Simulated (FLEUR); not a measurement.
**FeS2 (Marcasite): which magnetic order is lowest**

Aim: find out whether FeS2 (Marcasite) carries moments, and which collinear order costs least.

Method: PBEsol; all-electron FLAPW, Dirac cores, scalar-relativistic bands, in FLEUR MaX-R8.1.

The database entry behind the starting cell differs from later determinations by our own check (an axis about 0.6 % short against later determinations), so it need not match the best structure at ambient conditions.

### 1. Starting point

It takes space group Pnnm (No. 58, orthorhombic). Conventional cell: a = 4.440 Å, b = 5.390 Å, c = 3.370 Å, α = 90.00°, β = 90.00°, γ = 90.00°. Nearest to Fe lie 6 S at 2.21 to 2.24 Å. Nearest to S lie 3 Fe at 2.21 to 2.24 Å and 1 S at 2.25 Å. Farther neighbours and most contacts between anions are not listed.

As a file:

```
Fe S
1.0
     4.44000    0.00000    0.00000
     0.00000    5.39000    0.00000
     0.00000    0.00000    3.37000
Fe S
2 4
Direct
  0.00000 0.00000 0.00000
  0.50000 0.50000 0.50000
  0.20300 0.37500 0.00000
  0.29700 0.87500 0.50000
  0.79700 0.62500 0.00000
  0.70300 0.12500 0.50000
```

### 2. Run 1 (ferro ++)

The parallel start comes first: it shows whether parallel moments hold.

inpgen writes inp.xml from crystal.txt; cutoffs, mixing, functional, smearing and local orbitals are then set in the file. The k list default-1 (kpts.xml, not shown) is a Γ-centred 6×6×6 mesh; where the ranks do not divide the number of points, some are split in two of half the weight.

Input file inp.xml:

```
<?xml version="1.0" encoding="UTF-8" standalone="no"?>
<fleurInput fleurInputVersion="0.39">
   <comment>
      FeS2
   </comment>
   <calculationSetup>
      <cutoffs Kmax="4.4" Gmax="13.2" GmaxXC="13.2" numbands="0"/>
      <scfLoop itmax="130" minDistance="0.00002" maxIterBroyd="15" imix="Anderson" alpha="0.05" precondParam="0.0" spinf="2.0" sdNocoIR="T"/>
      <coreElectrons ctail="T" frcor="F" kcrel="0" coretail_lmax="0"/>
      <xcFunctional name="PBEs" relativisticCorrections="F"/>
      <magnetism jspins="2"/>
      <soc l_soc="F" theta="0.0" phi="0.0" spav="F"/>
      <expertModes spex="0" secvar="F"/>
      <geometryOptimization l_f="F" forcealpha="1.0" forcemix="BFGS" epsdisp="0.00001" epsforce="0.00001"/>
      <ldaU l_linMix="F" mixParam="0.05" spinf="1.0"/>
   </calculationSetup>
   <cell>
      <bzIntegration valenceElectrons="56.0" mode="hist" fermiSmearingEnergy="0.00293995">
         <kPointListSelection listName="default-1"/>
         <xi:include xmlns:xi="http://www.w3.org/2001/XInclude" href="kpts.xml"> </xi:include>
      </bzIntegration>
      <xi:include xmlns:xi="http://www.w3.org/2001/XInclude" href="sym.xml"> </xi:include>
      <bulkLattice scale="1.0">
         <bravaisMatrix>
            <row-1>    8.3903839932240007     0.0000000000000000     0.0000000000000000</row-1>
            <row-2>    0.0000000000000000    10.1856238115939988     0.0000000000000000</row-2>
            <row-3>    0.0000000000000000     0.0000000000000000     6.3683770399019997</row-3>
         </bravaisMatrix>
      </bulkLattice>
   </cell>
   <atomSpecies>
      <species name="Iron (Fe) 4.000" element="Fe" atomicNumber="26">
         <mtSphere radius="2.47" gridPoints="817" logIncrement="0.015"/>
         <atomicCutoffs lmax="10" lnonsphr="8"/>
         <electronConfig flipSpins="F">
            <coreConfig>(1s1/2) (2s1/2) (2p1/2) (2p3/2)</coreConfig>
            <valenceConfig>(3s1/2) (3p1/2) (3p3/2) (4s1/2) (3d3/2) (3d5/2)</valenceConfig>
            <stateOccupation state="(3d3/2)" spinUp="2.0" spinDown="0.4"/>
            <stateOccupation state="(3d5/2)" spinUp="3.0" spinDown="0.6"/>
         </electronConfig>
         <energyParameters s="4" p="4" d="3" f="4"/>
         <lo type="SCLO" l="0" n="3" eDeriv="0"/>
         <lo type="SCLO" l="1" n="3" eDeriv="0"/>
      </species>
      <species name="Sulfur (S)" element="S" atomicNumber="16">
         <mtSphere radius="1.61" gridPoints="533" logIncrement="0.021"/>
         <atomicCutoffs lmax="6" lnonsphr="4"/>
         <electronConfig flipSpins="F">
            <coreConfig>(1s1/2) (2s1/2) (2p1/2) (2p3/2)</coreConfig>
            <valenceConfig>(3s1/2) (3p1/2) (3p3/2)</valenceConfig>
            <stateOccupation state="(3p1/2)" spinUp="0.666667" spinDown="0.666667"/>
            <stateOccupation state="(3p3/2)" spinUp="1.333333" spinDown="1.333333"/>
         </electronConfig>
         <energyParameters s="3" p="3" d="3" f="4"/>
      </species>
   </atomSpecies>
   <atomGroups>
      <atomGroup species="Iron (Fe) 4.000">
         <relPos label="                   1">.0000000000 .0000000000 .0000000000</relPos>
         <relPos label="                   2">1.000/2.000 1.000/2.000 1.000/2.000</relPos>
         <force calculate="T" relaxXYZ="TTT"/>
      </atomGroup>
      <atomGroup species="Sulfur (S)">
         <relPos label="                   3">.2030000000 3.000/8.000 .0000000000</relPos>
         <relPos label="                   4">.2970000000 -1.000/8.000 1.000/2.000</relPos>
         <relPos label="                   5">-.2030000000 -3.000/8.000 .0000000000</relPos>
         <relPos label="                   6">-.2970000000 1.000/8.000 1.000/2.000</relPos>
         <force calculate="T" relaxXYZ="TTT"/>
      </atomGroup>
   </atomGroups>
   <output dos="F" band="F" slice="F">
      <bandDOS minEnergy="-.5*Htr" maxEnergy="0.5*Htr" sigma="0.015" storeEVData="T"/>
      <plotting iplot="0" polar="F">
         <plot TwoD="T" vec1="  1.0  0.0  0.0" vec2="  0.0  1.0  0.0" vec3="  0.0  0.0  1.0" zero="  0.0  0.0  0.0" file="plot"/>
      </plotting>
      <moessbauerParams electricFieldGradient="F" isomerShift="F" coreHyperfine="F" valenceHyperfine="F"/>
   </output>
</fleurInput>
```

Input file crystal.txt:

```
FeS2
&input film=F cartesian=F /
4.44000000000  0.00000000000  0.00000000000
0.00000000000  5.39000000000  0.00000000000
0.00000000000  0.00000000000  3.37000000000
1.8897261246
1.0 1.0 1.0

6
26 0.00000000000  0.00000000000  0.00000000000 : 4.000
26 0.50000000000  0.50000000000  0.50000000000 : 4.000
16 0.20300000000  0.37500000000  0.00000000000
16 0.29700000000  0.87500000000  0.50000000000
16 0.79700000000  0.62500000000  0.00000000000
16 0.70300000000  0.12500000000  0.50000000000

&kpt div1=6 div2=6 div3=6 gamma=T /
```

Run with:

```console
$ OMP_NUM_THREADS=1 inpgen -f crystal.txt > inpgen.log  # inp.xml is then edited as shown
$ OMP_NUM_THREADS=1 mpirun -n 4 fleur_MPI > fleur.log
```

The log of the run:

```text
Welcome to FLEUR        (www.flapw.de)
      MaX-Release 8.1          (www.max-centre.eu)

 ========== k-point set info ==========
 Selected k-point list: default-1
 k-point list type: mesh
 6 x 6 x 6
 Number of k points: 64

 ------------Calculation Setup---------------------------
 Number of MPI-tasks      :            4
 Number of PE/node        :            4
 Number of OMP-threads    :            1
 k-points in parallel     :            4
 pe's per k-point         :            1
 No of k-point loops      :           16
 Eigenvalue solver        :       lapack
 Number of basis functions:          828
 Approximate size of matrices (H+S) per k-point:         0.010 GB
 --------------------------------------------------------
 Iteration:     1   Distance:      34.00456612 me/bohr^3
 Iteration:     2   Distance:      32.06070082 me/bohr^3
 Iteration:     3   Distance:      23.07154102 me/bohr^3
 Iteration:     4   Distance:      17.79631975 me/bohr^3
 Iteration:     5   Distance:      17.06256979 me/bohr^3
 Iteration:     6   Distance:      18.21666530 me/bohr^3
 Iteration:     7   Distance:      11.90230123 me/bohr^3
 Iteration:     8   Distance:       6.31494268 me/bohr^3
 Iteration:     9   Distance:       5.79322429 me/bohr^3
 Iteration:    10   Distance:      14.09938131 me/bohr^3
[... 12 iterations left out ...]
 Iteration:    23   Distance:       0.01358732 me/bohr^3
 Iteration:    24   Distance:       0.00773559 me/bohr^3
 Iteration:    25   Distance:       0.00364603 me/bohr^3
 Iteration:    26   Distance:       0.00054153 me/bohr^3
 Iteration:    27   Distance:       0.00056996 me/bohr^3
 Iteration:    28   Distance:       0.00021323 me/bohr^3
 Iteration:    29   Distance:       0.00003737 me/bohr^3
 Iteration:    30   Distance:       0.00003409 me/bohr^3
 Iteration:    31   Distance:       0.00002934 me/bohr^3
 Iteration:    32   Distance:       0.00000983 me/bohr^3

 ********************************************************************
 Run finished successfully
 Stop message:
   all done
 ********************************************************************

--- out.xml (last complete iteration) ---
<iteration numberForCurrentRun="   32" overallNumber="   32">
         <energyParameters units="Htr">
            <atomicEP atomType="1" spin="1" branch="4s" branchLowest="-2.80" branchHighest="1.52" value="0.1661920815"/>
            <atomicEP atomType="1" spin="1" branch="4p" branchLowest="-1.56" branchHighest="2.05" value="0.2928494571"/>
            <atomicEP atomType="1" spin="1" branch="3d" branchLowest="-9.99" branchHighest="0.43" value="0.3047326675"/>
            <atomicEP atomType="1" spin="1" branch="4f" branchLowest="-9.99" branchHighest="3.17" value="0.6015182728"/>
            <loAtomicEP atomType="1" spin="1" branch="3s" branchLowest="-29.46" branchHighest="-2.80" value="-2.8083862831"/>
            <loAtomicEP atomType="1" spin="1" branch="3p" branchLowest="-25.01" branchHighest="-1.56" value="-1.5678902648"/>
            <atomicEP atomType="2" spin="1" branch="3s" branchLowest="-7.21" branchHighest="2.07" value="-0.4244296547"/>
            <atomicEP atomType="2" spin="1" branch="3p" branchLowest="-5.19" branchHighest="2.64" value="-0.2225027978"/>
            <atomicEP atomType="2" spin="1" branch="3d" branchLowest="-9.99" branchHighest="2.95" value="-0.0286456612"/>
            <atomicEP atomType="2" spin="1" branch="4f" branchLowest="-9.99" branchHighest="6.88" value="0.1343640304"/>
            <atomicEP atomType="1" spin="2" branch="4s" branchLowest="-2.80" branchHighest="1.52" value="0.1661920812"/>
            <atomicEP atomType="1" spin="2" branch="4p" branchLowest="-1.56" branchHighest="2.05" value="0.2928494559"/>
            <atomicEP atomType="1" spin="2" branch="3d" branchLowest="-9.99" branchHighest="0.43" value="0.3047326660"/>
            <atomicEP atomType="1" spin="2" branch="4f" branchLowest="-9.99" branchHighest="3.17" value="0.6015182709"/>
            <loAtomicEP atomType="1" spin="2" branch="3s" branchLowest="-29.46" branchHighest="-2.80" value="-2.8083862871"/>
            <loAtomicEP atomType="1" spin="2" branch="3p" branchLowest="-25.01" branchHighest="-1.56" value="-1.5678902684"/>
            <atomicEP atomType="2" spin="2" branch="3s" branchLowest="-7.21" branchHighest="2.07" value="-0.4244296484"/>
            <atomicEP atomType="2" spin="2" branch="3p" branchLowest="-5.19" branchHighest="2.64" value="-0.2225027913"/>
            <atomicEP atomType="2" spin="2" branch="3d" branchLowest="-9.99" branchHighest="2.95" value="-0.0286456546"/>
            <atomicEP atomType="2" spin="2" branch="4f" branchLowest="-9.99" branchHighest="6.88" value="0.1343640370"/>
         </energyParameters>
         <bandgap value="0.8226376682" units="eV"/>
         <sumValenceSingleParticleEnergies value="-23.3729299922" units="Htr"/>
         <FermiEnergy value="0.3814240756" units="Htr"/>
         <valenceDensity>
            <mtCharges spin="1">
               <mtCharge atomType="1" total="7.9729527" s="1.2382711" p="3.3578761" d="3.3156014" f="0.0461144"/>
               <mtCharge atomType="2" total="1.2338811" s="0.4755177" p="0.7286373" d="0.0282797" f="0.0012795"/>
            </mtCharges>
            <mtCharges spin="2">
               <mtCharge atomType="1" total="7.9729528" s="1.2382711" p="3.3578761" d="3.3156015" f="0.0461144"/>
               <mtCharge atomType="2" total="1.2338811" s="0.4755177" p="0.7286373" d="0.0282797" f="0.0012795"/>
            </mtCharges>
            <spinDependentCharge spin="1" total="28.0000000" interstitial="7.1185700" mtSpheres="20.8814300"/>
            <spinDependentCharge spin="2" total="28.0000000" interstitial="7.1185700" mtSpheres="20.8814300"/>
            <totalCharge value="55.9999999999"/>
         </valenceDensity>
         <coreStates atomType="     1" atomicNumber=" 26" spin="1" kinEnergy="    574.1276261069" eigValSum="   -360.7620112653" lostElectrons=" 0.000000">
            <state n="1" l="0" j="0.5" energy="-256.2566749754" weight="1.0000000000"/>
            <state n="2" l="0" j="0.5" energy="-29.4558419538" weight="1.0000000000"/>
            <state n="2" l="1" j="0.5" energy="-25.3218103524" weight="1.0000000000"/>
            <state n="2" l="1" j="1.5" energy="-24.8638419918" weight="2.0000000000"/>
         </coreStates>
         <coreStates atomType="     1" atomicNumber=" 26" spin="2" kinEnergy="    574.1276260916" eigValSum="   -360.7620112775" lostElectrons=" 0.000000">
            <state n="1" l="0" j="0.5" energy="-256.2566749765" weight="1.0000000000"/>
            <state n="2" l="0" j="0.5" energy="-29.4558419567" weight="1.0000000000"/>
            <state n="2" l="1" j="0.5" energy="-25.3218103551" weight="1.0000000000"/>
            <state n="2" l="1" j="1.5" energy="-24.8638419946" weight="2.0000000000"/>
         </coreStates>
         <coreStates atomType="     2" atomicNumber=" 16" spin="1" kinEnergy="    193.4622874497" eigValSum="   -110.5296474707" lostElectrons=" 0.001719">
            <state n="1" l="0" j="0.5" energy="-87.7123805307" weight="1.0000000000"/>
            <state n="2" l="0" j="0.5" energy="-7.2180773117" weight="1.0000000000"/>
            <state n="2" l="1" j="0.5" energy="-5.2306019146" weight="1.0000000000"/>
            <state n="2" l="1" j="1.5" energy="-5.1842938569" weight="2.0000000000"/>
         </coreStates>
         <coreStates atomType="     2" atomicNumber=" 16" spin="2" kinEnergy="    193.4622874485" eigValSum="   -110.5296474706" lostElectrons=" 0.001719">
            <state n="1" l="0" j="0.5" energy="-87.7123805305" weight="1.0000000000"/>
            <state n="2" l="0" j="0.5" energy="-7.2180773120" weight="1.0000000000"/>
            <state n="2" l="1" j="0.5" energy="-5.2306019145" weight="1.0000000000"/>
            <state n="2" l="1" j="1.5" energy="-5.1842938568" weight="2.0000000000"/>
         </coreStates>
         <allElectronCharges>
            <spinDependentCharge spin="1" total="58.0000000" interstitial="7.1252808" mtSpheres="50.8747192"/>
            <spinDependentCharge spin="2" total="58.0000000" interstitial="7.1252807" mtSpheres="50.8747193"/>
            <totalCharge value="115.9999999703"/>
         </allElectronCharges>
         <magneticMomentsInMTSpheres units="muBohr">
            <globalMagMoment atomType="1" vec="0.00000   0.00000   0.00000"/>
            <localMagMoment atomType="1" vec="0.00000   0.00000   0.00000"/>
            <globalMagMoment atomType="2" vec="0.00000   0.00000   0.00000"/>
            <localMagMoment atomType="2" vec="0.00000   0.00000   0.00000"/>
         </magneticMomentsInMTSpheres>
         <moessbauerParams unitsHFF="kG" unitsIS="e/bohr^3" unitsEFG="Htr/bohr^2">
         </moessbauerParams>
         <totalEnergy value="    -4137.7049017188" units="Htr">
            <sumOfEigenvalues value="    -2350.6581548429">
               <coreElectrons value="-2327.2852248508"/>
               <valenceElectrons value="-23.3729299922"/>
            </sumOfEigenvalues>
            <densityCoulombPotentialIntegral value="-6254.7750060017"/>
            <densityEffectivePotentialIntegral value="-6528.9465524474"/>
            <chargeDenXCDenIntegral value="-209.6362720756"/>
            <FockExchangeEnergyValence value="0.0000000000"/>
            <FockExchangeEnergyCore value="0.0000000000"/>
            <atomTypeDependentContributions atomType="1">
               <electronNucleiInteractionDifferentMTs value="3050.9152224368"/>
               <MadelungTerm value="-9.1060976188"/>
            </atomTypeDependentContributions>
            <atomTypeDependentContributions atomType="2">
               <electronNucleiInteractionDifferentMTs value="1852.4426858410"/>
               <MadelungTerm value="-66.5055183503"/>
            </atomTypeDependentContributions>
            <tkbTimesEntropy value="0.0000393511"/>
            <freeEnergy value="-4137.7049410700"/>
            <extrapolationTo0K value="-4137.7049213944"/>
         </totalEnergy>
         <densityConvergence units="me/bohr^3">
            <chargeDensity spin="1" distance="0.0000072377"/>
            <chargeDensity spin="2" distance="0.0000063556"/>
            <overallChargeDensity distance="0.0000094250"/>
            <spinDensity distance="0.0000098349"/>
         </densityConvergence>
      </iteration>
```

It took 4.2 min on 4 MPI ranks of AMD EPYC 7R13 (Zen 3), shared host; peak memory 0.44 GiB.

The spin moment in the muffin-tin sphere vanishes on all atoms.

Read from the output:

```
free energy                                                       : -112592.6873 eV
program's band gap on this mesh (in a metal only a level spacing) : 0.8226 eV
final state                                                       : non-magnetic
```

After 32 cycles the seed has died away: no moment is left.

[end of part 1 of 2]

[Logs and program files are shortened in this print: banners, set-up blocks, solver, clock and traceback lines can be left out without a mark of their own.]

[Logs are printed without paths, hosts, clocks, repeated set-up lines and the standing remarks that a program may print on its own settings, such as how far it seeks lower states.]

[Hosts, paths, dates, database ids (printed as entryN), source tags and the programs' standing remarks are cut or masked in the printed files.]

[Where a cell is said to come from a database of computed structures, the database is the Materials Project.]
